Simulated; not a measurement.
## Charge state 0 of Cu_i (void) in SrO (Fm-3m)

Wanted: the geometry of Cu_i (void) at charge 0 in SrO (Fm-3m), and the states that it brings. We take a cell of 54 host atoms with 1 Cu put in.

Method: plane-wave PAW DFT, r2SCAN; relaxation and single points of a defect supercell.

## 1. The structure

The cell holds 55 atoms: 27 Sr, 27 O and 1 Cu. Its edges and angles: a = 10.947 Å, b = 10.947 Å, c = 10.947 Å, α = 60.0°, β = 60.0°, γ = 60.0°. It derives from SrO (space group Fm-3m). Nearest the centre at fractional (0.250, 0.250, 0.917): Cu55 at 0.00 Å, O26 at 2.23 Å, Sr1 at 2.23 Å, Sr11 at 2.23 Å, O20 at 2.23 Å, Sr23 at 2.23 Å, O8 at 2.23 Å, O30 at 2.23 Å.

Screening for the image-charge correction: ε∞ = 3.86, ε0 = 21.43, computed on the host (DFPT, PBEsol, on the r2SCAN cell), and a cell off the functional's own equilibrium shifts the ionic part.

The cell's shortest repeat is 10.9 Å.

Spin is on, and the cell's moment is fixed at 1 μB.

## 2. Relaxation, r2SCAN

Random displacements of about 0.05 Å break the site symmetry at the start, so that the relaxation can reach a distorted minimum if there is one. Forces are taken at one point at (¼, ¼, ¼). The electron count is odd, so at least one spin is unpaired; this run locks the moment at 1 μB.

The input, q0_M1.relax/input.yaml:

```yaml
crystal:
  lattice:
    - [0.0, 7.74040792, 7.74040792]
    - [7.74040792, 0.0, 7.74040792]
    - [7.74040792, 7.74040792, 0.0]
  atoms:
    - { symbol: Sr, position: [0.16666667, 0.16666667, 0.16666667] }
    - { symbol: O, position: [0.0, 0.0, 0.0] }
    - { symbol: Sr, position: [0.16666667, 0.16666667, 0.5] }
    - { symbol: O, position: [0.0, 0.0, 0.33333333] }
    - { symbol: Sr, position: [0.16666667, 0.16666667, 0.83333333] }
    - { symbol: O, position: [0.0, 0.0, 0.66666667] }
    - { symbol: Sr, position: [0.16666667, 0.5, 0.16666667] }
    - { symbol: O, position: [0.0, 0.33333333, 0.0] }
    - { symbol: Sr, position: [0.16666667, 0.5, 0.5] }
    - { symbol: O, position: [0.0, 0.33333333, 0.33333333] }
    - { symbol: Sr, position: [0.16666667, 0.5, 0.83333333] }
    - { symbol: O, position: [0.0, 0.33333333, 0.66666667] }
    - { symbol: Sr, position: [0.16666667, 0.83333333, 0.16666667] }
    - { symbol: O, position: [0.0, 0.66666667, 0.0] }
    - { symbol: Sr, position: [0.16666667, 0.83333333, 0.5] }
    - { symbol: O, position: [0.0, 0.66666667, 0.33333333] }
    - { symbol: Sr, position: [0.16666667, 0.83333333, 0.83333333] }
    - { symbol: O, position: [0.0, 0.66666667, 0.66666667] }
    - { symbol: Sr, position: [0.5, 0.16666667, 0.16666667] }
    - { symbol: O, position: [0.33333333, 0.0, 0.0] }
    - { symbol: Sr, position: [0.5, 0.16666667, 0.5] }
    - { symbol: O, position: [0.33333333, 0.0, 0.33333333] }
    - { symbol: Sr, position: [0.5, 0.16666667, 0.83333333] }
    - { symbol: O, position: [0.33333333, 0.0, 0.66666667] }
    - { symbol: Sr, position: [0.5, 0.5, 0.16666667] }
    - { symbol: O, position: [0.33333333, 0.33333333, 0.0] }
    - { symbol: Sr, position: [0.5, 0.5, 0.5] }
    - { symbol: O, position: [0.33333333, 0.33333333, 0.33333333] }
    - { symbol: Sr, position: [0.5, 0.5, 0.83333333] }
    - { symbol: O, position: [0.33333333, 0.33333333, 0.66666667] }
    - { symbol: Sr, position: [0.5, 0.83333333, 0.16666667] }
    - { symbol: O, position: [0.33333333, 0.66666667, 0.0] }
    - { symbol: Sr, position: [0.5, 0.83333333, 0.5] }
    - { symbol: O, position: [0.33333333, 0.66666667, 0.33333333] }
    - { symbol: Sr, position: [0.5, 0.83333333, 0.83333333] }
    - { symbol: O, position: [0.33333333, 0.66666667, 0.66666667] }
    - { symbol: Sr, position: [0.83333333, 0.16666667, 0.16666667] }
    - { symbol: O, position: [0.66666667, 0.0, 0.0] }
    - { symbol: Sr, position: [0.83333333, 0.16666667, 0.5] }
    - { symbol: O, position: [0.66666667, 0.0, 0.33333333] }
    - { symbol: Sr, position: [0.83333333, 0.16666667, 0.83333333] }
    - { symbol: O, position: [0.66666667, 0.0, 0.66666667] }
    - { symbol: Sr, position: [0.83333333, 0.5, 0.16666667] }
    - { symbol: O, position: [0.66666667, 0.33333333, 0.0] }
    - { symbol: Sr, position: [0.83333333, 0.5, 0.5] }
    - { symbol: O, position: [0.66666667, 0.33333333, 0.33333333] }
    - { symbol: Sr, position: [0.83333333, 0.5, 0.83333333] }
    - { symbol: O, position: [0.66666667, 0.33333333, 0.66666667] }
    - { symbol: Sr, position: [0.83333333, 0.83333333, 0.16666667] }
    - { symbol: O, position: [0.66666667, 0.66666667, 0.0] }
    - { symbol: Sr, position: [0.83333333, 0.83333333, 0.5] }
    - { symbol: O, position: [0.66666667, 0.66666667, 0.33333333] }
    - { symbol: Sr, position: [0.83333333, 0.83333333, 0.83333333] }
    - { symbol: O, position: [0.66666667, 0.66666667, 0.66666667] }
    - { symbol: Cu, position: [0.25, 0.25, 0.916667] }
  host:
    repeats: [3, 3, 3]
    atoms:
      - { symbol: Sr, position: [0.5, 0.5, 0.5] }
      - { symbol: O, position: [0.0, 0.0, 0.0] }
basis:
  ecutwfc: 500
  xc_grid: 2
hamiltonian:
  xc: r2scan
  pseudopotentials: { kind: paw, paw: { folder: soft_1 } }
kpoints:
  mp_grid: { grid: [1, 1, 1], shift: [0.25, 0.25, 0.25] }
magnetization:
  spin_polarized: true
  initial_magnetization: 1
  spin_locking: { lock_magnetization: hard }
scf:
  occupations: { method: fixed }
  max_iter: 60
output:
  forces: true
  charged_corrections:
    epsilon: 3.86
    static_epsilon: 21.43
    defect_position: [0.25, 0.25, 0.916667]
relax:
  f_tol: 0.02
  max_steps: 80
  random_displacement: { amplitude: 0.05, seed: 7982 }
checkpoint:
  write: "../q0_M1.relax.run"
  compress: false
  write_wavefunctions: true
  write_every: 100000
```

The run is started by

```sh
$ dft run input.yaml --threads 4 --pin off --max-ram 15073MiB --backend cpu --events-out ev --progress --plain --runs-dir out
```

Numbers of over 12 decimals in the logs are rounded to 6 here.

Log:

```text
[... repeated set-up lines and file paths are left out, and long positions are rounded to six places ...]
Warning: This run holds its total moment fixed (magnetization.spin_locking.lock_magnetization: hard) and mixes its density by anderson or broyden (scf.mixing.algorithm, typed or taken by auto). [...]
Engine: dft, aarch64-unknown-linux-gnu
Pseudopotentials: kind: paw
Pseudopotential: Sr, paw, valence charge 10, recommended cutoff 500 eV (meta_gga), soft_1/Sr.paw
Pseudopotential: O, paw, valence charge 6, recommended cutoff 500 eV (meta_gga), soft_1/O.paw
Pseudopotential: Cu, paw, valence charge 19, recommended cutoff 500 eV (meta_gga), soft_1/Cu.paw
Functional definition: r2SCAN
  parameter k0 = 0.174
  parameter k1 = 0.065
  parameter a1 = 4.9479
  exchange = r2scan_x(k0 = k0, k1 = k1, a1 = a1)
  correlation = r2scan_c
Crystal: 55 atoms, lattice volume = 927.516 Å³
Basis set: ecut = 500 eV, 23505 PW (Γ), exchange–correlation on 160×160×160 points (8 copies of the dense FFT grid, shifted against one another)
Bands: 281, of which v1, the nominal top of the filled ones, is band 226 counted from 1 (225 counted from 0)
Symmetry: 1 space group operations
k-points: 1
Non-local potential: Sr, projectors of the file, l = 0: 3, l = 1: 2, l = 2: 2
Non-local potential: O, projectors of the file, l = 0: 2, l = 1: 2, l = 2: 1
Non-local potential: Cu, projectors of the file, l = 0: 3, l = 1: 2, l = 2: 3, l = 3: 1
PAW form: soft (Blöchl's): semilocal exchange-correlation on the pseudo side does not see the compensation charge
PAW frozen core: Sr, regenerated for the run's functional (the file was generated under x = pbe(κ = 0.804, μ = 0.219515), c = pbe(β = 0.066725))
PAW frozen core: O, regenerated for the run's functional (the file was generated under x = pbe(κ = 0.804, μ = 0.219515), c = pbe(β = 0.066725))
PAW frozen core: Cu, regenerated for the run's functional (the file was generated under x = pbe(κ = 0.804, μ = 0.219515), c = pbe(β = 0.066725))
PAW one-centre angular grid: Sr, 302 points (default); XC on 160 Gauss nodes
PAW one-centre angular grid: O, 302 points (default); XC on 160 Gauss nodes
PAW one-centre angular grid: Cu, 590 points (default); XC on 160 Gauss nodes
Initial density: superposition of atomic densities (chi_scale 0.1, normalization cell, long waves kept (reshape's long-wave potential 0.09 eV rms))
Starting moments: Σ|m| = 1 μB on 55 of 55 sites
Initial wavefunctions: pseudopotential atomic-orbital guess
Functional: x = r2scan, c = r2scan; τ floored in thin density (d = 2e-4 eV/Å³)
SCF iter   1: F=—  HF=-118055.134460 eV  |F-HF|=—  |Δ(HF+E_count)|=         —  Δρ=4.10e-2 (↑4.10e-2 ↓4.04e-2)  dr2=4.96e1  dr2_τ=5.04e-1  dr2_m=8.95e-3  M=1.000 μB ∫|m|=1.008 μB  β_m=1.20  ethr=3.10e-3  ⟨swp⟩=6.0  Hψ=2014  notcnv=0  defer=104
preconditioner: auto → Resta (q_TF=auto, 2.419 Å⁻¹)  ε∞=3.4  [insulator: Δε(μ)=0.200 eV  Ē_g=15.565 eV  n_scr=228 (ndim 8)  ℏωp=24.0 eV  f_vac=0.000  ε∞_Penn≈3.4]
spin=Collinear: Resta preconditioning applied to the charge; magnetization (m = ρ↑ − ρ↓) channel mixes plain (no charge-response kernel on spin).
SCF iter   2: F=—  HF=-118051.721207 eV  |F-HF|=—  |Δ(HF+E_count)|=    3.41e0  Δρ=1.68e-2 (↑1.68e-2 ↓1.67e-2)  dr2=9.88e0  dr2_τ=1.80e-1  dr2_m=4.46e-3  M=1.000 μB ∫|m|=1.076 μB  β_m=1.20  ethr=3.10e-3  ⟨swp⟩=3.0  Hψ=1250  notcnv=0  defer=105  κ⁻¹=1.0e0(r=1)
SCF iter   3: F=—  HF=-118051.907550 eV  |F-HF|=—  |Δ(HF+E_count)|=   1.86e-1  Δρ=1.09e-2 (↑1.09e-2 ↓1.08e-2)  dr2=5.05e0  dr2_τ=3.91e-2  dr2_m=8.51e-4  M=1.000 μB ∫|m|=1.083 μB  β_m=1.20  ethr=2.19e-3  ⟨swp⟩=2.0  Hψ=1058  notcnv=0  defer=106  κ⁻¹=6.4e-2(r=2)
SCF iter   4: F=—  HF=-118052.898108 eV  |F-HF|=—  |Δ(HF+E_count)|=   9.91e-1  Δρ=6.59e-3 (↑6.59e-3 ↓6.47e-3)  dr2=1.85e0  dr2_τ=1.51e-2  dr2_m=5.10e-4  M=1.000 μB ∫|m|=1.089 μB  β_m=1.20  ethr=1.12e-3  ⟨swp⟩=2.5  Hψ=783  notcnv=0  defer=106  κ⁻¹=2.6e-2(r=3)
SCF iter   5: F=—  HF=-118053.345119 eV  |F-HF|=—  |Δ(HF+E_count)|=   4.47e-1  Δρ=2.77e-3 (↑2.69e-3 ↓2.77e-3)  dr2=2.01e-1  dr2_τ=2.49e-3  dr2_m=1.38e-4  M=1.000 μB ∫|m|=1.094 μB  β_m=1.20  ethr=4.11e-4  ⟨swp⟩=3.0  Hψ=865  notcnv=0  defer=107  κ⁻¹=1.2e-3(r=4)
SCF iter   6: F=—  HF=-118053.363133 eV  |F-HF|=—  |Δ(HF+E_count)|=   1.80e-2  Δρ=1.63e-3 (↑1.63e-3 ↓1.49e-3)  dr2=5.99e-2  dr2_τ=8.92e-4  dr2_m=1.55e-4  M=1.000 μB ∫|m|=1.097 μB  β_m=1.20  ethr=4.45e-5  ⟨swp⟩=2.5  Hψ=645  notcnv=0  defer=107  κ⁻¹=4.4e-4(r=5)
SCF iter   7: F=—  HF=-118053.376642 eV  |F-HF|=—  |Δ(HF+E_count)|=   1.35e-2  Δρ=5.34e-4 (↑5.34e-4 ↓4.25e-4)  dr2=5.78e-3  dr2_τ=7.16e-5  dr2_m=7.99e-5  M=1.000 μB ∫|m|=1.099 μB  β_m=1.20  ethr=1.33e-5  ⟨swp⟩=3.0  Hψ=785  notcnv=0  defer=107  κ⁻¹=5.5e-5(r=6)
SCF iter   8: F=—  HF=-118053.380904 eV  |F-HF|=—  |Δ(HF+E_count)|=   4.26e-3  Δρ=3.25e-4 (↑2.83e-4 ↓3.25e-4)  dr2=1.90e-3  dr2_τ=1.88e-5  dr2_m=6.98e-6  M=1.000 μB ∫|m|=1.097 μB  β_m=1.20  ethr=1.28e-6  ⟨swp⟩=2.0  Hψ=921  notcnv=0  defer=107  κ⁻¹=2.0e-5(r=7)
SCF iter   9: F=—  HF=-118053.381517 eV  |F-HF|=—  |Δ(HF+E_count)|=   6.13e-4  Δρ=1.92e-4 (↑1.92e-4 ↓1.83e-4)  dr2=6.26e-4  dr2_τ=7.24e-6  dr2_m=5.23e-7  M=1.000 μB ∫|m|=1.096 μB  β_m=1.20  ethr=4.21e-7  ⟨swp⟩=2.5  Hψ=642  notcnv=0  defer=107  κ⁻¹=1.6e-6(r=8)
SCF iter  10: F=—  HF=-118053.381665 eV  |F-HF|=—  |Δ(HF+E_count)|=   1.48e-4  Δρ=9.07e-5 (↑9.07e-5 ↓8.95e-5)  dr2=1.63e-4  dr2_τ=1.21e-6  dr2_m=6.67e-8  M=1.000 μB ∫|m|=1.096 μB  β_m=1.20  ethr=1.39e-7  ⟨swp⟩=2.0  Hψ=699  notcnv=0  defer=107  κ⁻¹=3.1e-6(r=8)
SCF iter  11: F=—  HF=-118053.381646 eV  |F-HF|=—  |Δ(HF+E_count)|=   1.99e-5  Δρ=1.86e-5 (↑1.86e-5 ↓1.43e-5)  dr2=6.29e-6  dr2_τ=1.69e-7  dr2_m=2.17e-7  M=1.000 μB ∫|m|=1.096 μB  β_m=1.20  ethr=2.22e-9  ⟨swp⟩=4.5  Hψ=2104  notcnv=0  κ⁻¹=1.6e-6(r=8)
SCF iter  12: F=-118053.381650 eV  HF=-118053.381648 eV  |F-HF|=2.19e-6  |Δ(HF+E_count)|=   2.23e-6  Δρ=8.99e-6 (↑8.87e-6 ↓8.99e-6)  dr2=1.14e-6  dr2_τ=4.55e-8  dr2_m=5.52e-9  M=1.000 μB ∫|m|=1.096 μB  ethr=1.39e-9  ⟨swp⟩=4.0  Hψ=1529  notcnv=0
SCF 1 converged in 12 iterations: F = -118053.381650 eV  dr2 = 1.14e-6
  greatest PAW one-centre occupation: 1.002 electrons in one spin orbital (limit 2), on the Cu atom at site 54 (counted from 0), in its partial waves of l = 0
relax step   1: F+E_penalty+E_count = -118053.38164995 eV  Δ(F+E_penalty+E_count) = +0.000e0 eV  max|allowed force component| = 3.151e0 eV/Å  Δτ_max = 0.0000 Å  (12 SCF iters, dr2 threshold 1.00e-5 eV, accepted)
[... the SCF cycles and remarks between the steps are left out from here to the last step ...]
relax step   2: F+E_penalty+E_count = -118055.70155289 eV  Δ(F+E_penalty+E_count) = -2.320e0 eV  max|allowed force component| = 9.095e-1 eV/Å  Δτ_max = 0.1949 Å  (9 SCF iters, dr2 threshold 1.00e-4 eV, accepted)
relax step   3: F+E_penalty+E_count = -118056.00982659 eV  Δ(F+E_penalty+E_count) = -3.083e-1 eV  max|allowed force component| = 3.172e-1 eV/Å  Δτ_max = 0.1384 Å  (8 SCF iters, dr2 threshold 5.17e-5 eV, accepted)
relax step   4: F+E_penalty+E_count = -118056.04583293 eV  Δ(F+E_penalty+E_count) = -3.601e-2 eV  max|allowed force component| = 1.332e-1 eV/Å  Δτ_max = 0.0525 Å  (7 SCF iters, dr2 threshold 8.38e-6 eV, accepted)
relax step   5: F+E_penalty+E_count = -118056.05164128 eV  Δ(F+E_penalty+E_count) = -5.808e-3 eV  max|allowed force component| = 4.370e-2 eV/Å  Δτ_max = 0.0143 Å  (7 SCF iters, dr2 threshold 2.16e-6 eV, accepted)
SCF iter   1: F=—  HF=-118056.051359 eV  |F-HF|=—  |Δ(HF+E_count)|=         —  Δρ=1.98e-4 (↑1.98e-4 ↓1.90e-4)  dr2=8.70e-4  dr2_τ=3.25e-3  dr2_m=2.40e-6  M=1.000 μB ∫|m|=1.135 μB  β_m=1.20  ethr=3.13e-6  ⟨swp⟩=6.0  Hψ=1222  notcnv=0  defer=107
SCF iter   2: F=—  HF=-118056.051743 eV  |F-HF|=—  |Δ(HF+E_count)|=   3.84e-4  Δρ=1.15e-4 (↑1.15e-4 ↓1.15e-4)  dr2=3.18e-4  dr2_τ=6.17e-6  dr2_m=1.61e-7  M=1.000 μB ∫|m|=1.135 μB  β_m=1.20  ethr=1.93e-7  ⟨swp⟩=2.0  Hψ=1007  notcnv=0  defer=107  κ⁻¹=1.0e0(r=1)
SCF iter   3: F=—  HF=-118056.051660 eV  |F-HF|=—  |Δ(HF+E_count)|=   8.32e-5  Δρ=6.42e-5 (↑6.42e-5 ↓6.42e-5)  dr2=9.38e-5  dr2_τ=1.95e-6  dr2_m=4.53e-8  M=1.000 μB ∫|m|=1.135 μB  β_m=1.20  ethr=7.04e-8  ⟨swp⟩=2.5  Hψ=821  notcnv=0  defer=104  κ⁻¹=2.1e-2(r=2)
SCF iter   4: F=—  HF=-118056.053439 eV  |F-HF|=—  |Δ(HF+E_count)|=   1.78e-3  Δρ=1.78e-5 (↑1.78e-5 ↓1.78e-5)  dr2=8.17e-6  dr2_τ=1.77e-7  dr2_m=1.32e-8  M=1.000 μB ∫|m|=1.135 μB  β_m=1.20  ethr=2.08e-8  ⟨swp⟩=2.0  Hψ=802  notcnv=0  defer=95  κ⁻¹=1.0e-3(r=3)
SCF iter   5: F=—  HF=-118056.053441 eV  |F-HF|=—  |Δ(HF+E_count)|=   1.77e-6  Δρ=9.58e-6 (↑9.58e-6 ↓9.50e-6)  dr2=2.86e-6  dr2_τ=3.81e-8  dr2_m=4.95e-9  M=1.000 μB ∫|m|=1.135 μB  β_m=1.20  ethr=1.81e-9  ⟨swp⟩=3.0  Hψ=747  notcnv=0  defer=95  κ⁻¹=2.2e-4(r=4)
SCF iter   6: F=—  HF=-118056.053442 eV  |F-HF|=—  |Δ(HF+E_count)|=   4.05e-7  Δρ=3.22e-6 (↑2.80e-6 ↓3.22e-6)  dr2=3.10e-7  dr2_τ=5.31e-9  dr2_m=9.94e-9  M=1.000 μB ∫|m|=1.135 μB  β_m=1.20  ethr=6.33e-10  ⟨swp⟩=2.5  Hψ=814  notcnv=0  defer=95  κ⁻¹=6.1e-5(r=5)
SCF iter   7: F=-118056.053442 eV  HF=-118056.053442 eV  |F-HF|=1.10e-8  |Δ(HF+E_count)|=   6.39e-8  Δρ=1.56e-6 (↑1.56e-6 ↓1.55e-6)  dr2=6.12e-8  dr2_τ=1.31e-9  dr2_m=3.20e-10  M=1.000 μB ∫|m|=1.135 μB  ethr=2.22e-11  ⟨swp⟩=4.5  Hψ=1805  notcnv=0
SCF 6 converged in 7 iterations: F = -118056.053442 eV  dr2 = 6.12e-8
relax step   6: F+E_penalty+E_count = -118056.05344173 eV  Δ(F+E_penalty+E_count) = -1.800e-3 eV  max|allowed force component| = 8.167e-3 eV/Å  Δτ_max = 0.0062 Å  (7 SCF iters, accepted)
NSCF: frozen V_eff on 1 k-points
the band table was solved once a step of the walk had ended and its energy, with any forces and stress, was formed, with the checks that follow a solve (2883 applications of the Hamiltonian). They found nothing against the state; [...]
iter 1 solved again at ethr=1.36e-11 eV; its pass at ethr=3.10e-3 eV (dr2=6.12e-8 eV) is discarded
SCF iter   1: F=—  HF=-118056.053442 eV  |F-HF|=—  |Δ(HF+E_count)|=         —  Δρ=1.56e-6 (↑1.56e-6 ↓1.55e-6)  dr2=6.12e-8  dr2_τ=1.31e-9  dr2_m=3.21e-10  M=1.000 μB ∫|m|=1.135 μB  β_m=1.20  ethr=1.36e-11  ⟨swp⟩=1.0  Hψ=1566  notcnv=0
SCF iter   2: F=-118056.053442 eV  HF=-118056.053442 eV  |F-HF|=9.53e-9  |Δ(HF+E_count)|=   8.60e-9  Δρ=1.14e-6 (↑1.13e-6 ↓1.14e-6)  dr2=3.47e-8  dr2_τ=6.42e-10  dr2_m=1.63e-11  M=1.000 μB ∫|m|=1.135 μB  ethr=1.36e-11  ⟨swp⟩=3.0  Hψ=1194  notcnv=0
SCF 7 converged in 2 iterations: F = -118056.053442 eV  dr2 = 3.47e-8
NSCF: frozen V_eff on 1 k-points
the band table was solved once a step of the walk had ended and its energy, with any forces and stress, was formed, with the checks that follow a solve (1981 applications of the Hamiltonian). They found nothing against the state; [...]
SCF converged after 2 iterations
Stability not checked: this state was not tested for a lower state beside it, because the mixer in use, unlike msr1, does not test its closes by its own steps (another_mixer; see scf.mixing.algorithm and scf.lower_state_search)
Magnetization: 1.0000 μB (226.0000 up, 225.0000 down)
Absolute magnetization: 1.1383 μB (∫|ρ↑−ρ↓|, with the PAW one-centre terms)
Spin contamination: 0.0006 ħ² per cell (⟨S²⟩ above its minimum at these occupations)
Per-site moments (μB) at R_I (Å): [(0.010115, 1.014713), (-0.00128959, 1.015688), (0.011509, 1.057606), [... 52 left out ...]
Free energy (F): -118056.053442 eV
Harris-Foulkes:  -118056.053442 eV  (|F-HF|=9.53e-9)
Internal energy: -118056.053442 eV  (E = F + TS)
E sigma→0 (E₀):  -118056.053442 eV
Fermi energy:    11.857035 (↑ 11.857035, ↓ 8.576609) eV
--- Per-component energies (eV) ---
  E_band       = -2325.144239
  E_kinetic    = 11225.851762
  E_local      = -31398.729192  (includes V_loc(G=0)·N_el)
  E_nonlocal   = 8588.843346
  E_hartree    = 9776.882336
  E_xc         = -6492.646663
  E_vxc        = -7539.835862  (∫ρ·V_xc dr)
  E_paw        = -79504.674344  (= ΣΔE_a)
  E_vpaw       = -3187.019687  (= ΣTr[D̂ρ^β])
  E_aug_tail   = 0.007806  (compensation charges beyond the density's cutoff)
  E_vtau       = 431.974428  (kinetic-family band-sum trace: ∫τ·v_τ [+ j·A + Jᵃ·Aᵃ] dr)
  E_ewald      = -30246.481997
  E_core_change = -5.106495  (= ΣΔE_core)
  E_smearing   = -0.000000  (= −TS)
  E_closure    = 0.000000  (closes the sum)
  Σ components = -118056.053442   (vs F -118056.053442, Δ=0.00e0)
--- Forces (eV/Å), atoms counted from 1 ---
  atom   1  Sr    -0.00148485    -0.00633034    -0.00087072
  atom   2  O     -0.00039928     0.00088851    -0.00050963
  [... 2 atoms left out ...]
  atom   5  Sr    -0.00764769    -0.00597617    -0.00621680
  [... 2 atoms left out ...]
  atom   8  O      0.00378071    -0.00065791    -0.00079347
  [... 1 atom left out ...]
  atom  10  O      0.00350855    -0.00077033     0.00176968
  atom  11  Sr     0.00043716     0.00028383    -0.00076070
  [... 8 atoms left out ...]
  atom  20  O      0.00228522     0.00008429     0.00152379
  [... 2 atoms left out ...]
  atom  23  Sr    -0.00469562     0.00029143     0.00140177
  [... 2 atoms left out ...]
  atom  26  O      0.00104488    -0.00010396    -0.00161690
  [... 3 atoms left out ...]
  atom  30  O      0.00289935     0.00082611    -0.00077890
  [... 24 atoms left out ...]
  atom  55  Cu    -0.00086844     0.00332796     0.00030068
  max |Σ_I F_I| component: 4.69e-3 eV/Å
--- Band table (eV) ---
  k-point 0 ↑: bands = ["-105.7419", "-61.6348", "-61.6265", "-61.6249", [... 273 left out ...] "15.7855", "15.7859", "16.0723", "16.1156"]
  k-point 0 ↓: bands = ["-105.7574", "-61.6448", "-61.6416", "-61.6401", [... 273 left out ...] "15.8100", "15.8104", "16.1191", "16.1413"]
--- Relaxed structure (6 steps of the walk, 6 accepted, 0 SCFs on fresh bases) ---
  F+E_penalty+E_count = -118056.05344173 eV   max|allowed force component| = 8.167e-3 eV/Å
  atoms:
    - { symbol: Sr, position: [0.156564, 0.156791, 0.197865] }
    - { symbol: O, position: [-0.002547, -0.002175, 0.001919] }
    [... 2 atoms left out ...]
    - { symbol: Sr, position: [0.155840, 0.156169, 0.822658] }
    [... 2 atoms left out ...]
    - { symbol: O, position: [0.009031, 0.331034, -0.002609] }
    [... 1 atom left out ...]
    - { symbol: O, position: [-0.002437, 0.334751, 0.336676] }
    - { symbol: Sr, position: [0.156543, 0.531334, 0.823265] }
    [... 8 atoms left out ...]
    - { symbol: O, position: [0.330729, 0.009288, -0.002546] }
    [... 2 atoms left out ...]
    - { symbol: Sr, position: [0.530745, 0.156954, 0.823400] }
    [... 2 atoms left out ...]
    - { symbol: O, position: [0.330099, 0.330387, -0.003216] }
    [... 3 atoms left out ...]
    - { symbol: O, position: [0.330752, 0.331044, 0.675699] }
    [... 24 atoms left out ...]
    - { symbol: Cu, position: [0.249347, 0.250041, 0.916531] }
```

It took 5 min on 4 threads of Arm Neoverse V1, shared host; peak memory 4 GiB; 20 min of CPU time.

Relaxation path:

```csv
step,energy less that of the first step (eV),largest force component (eV/Å)
1,0.0000,3.1508
2,-2.3199,0.9095
3,-2.6282,0.3172
4,-2.6642,0.1332
5,-2.6700,0.0437
6,-2.6718,0.0082
```

The atoms that moved most (Å, from the sites as typed, ahead of the random displacement, the mean shift of all atoms taken out):

```csv
atom,dx,dy,dz,length
Sr5,-0.167,-0.167,-0.167,0.289
Sr1,0.162,0.163,-0.157,0.278
Sr11,0.162,-0.157,0.162,0.277
Sr23,-0.155,0.161,0.161,0.275
O26,-0.051,-0.050,-0.050,0.087
O8,-0.041,0.049,0.050,0.081
O20,0.049,-0.040,0.050,0.081
O30,0.049,0.050,-0.040,0.080
```

The largest force component ends at 0.0082 eV/Å, within the tolerance of 0.02 eV/Å. The energy fell by 2.67 eV, counted from the randomly displaced start.

Neighbours of Cu55 at the end:

```csv
atom,distance (Å)
O8,2.148
O20,2.152
O30,2.153
O26,2.157
Sr5,2.514
Sr11,2.514
Sr1,2.515
Sr23,2.515
```

(Continued in part 2 of 2.)

[Logs are printed without paths, hosts, clocks, repeated set-up lines and the standing remarks that a program may print on its own settings, such as how far it seeks lower states.]

[Hosts, paths, dates, database ids (printed as entryN), source tags and the programs' standing remarks are cut or masked in the printed files.]

[A defect's name tells the site on which it was built; relaxed atoms can leave that site.]

[For some hosts the program warned that the k-mesh of the response run may be too coarse for force constants and the static dielectric constant; such warnings are not shown here.]
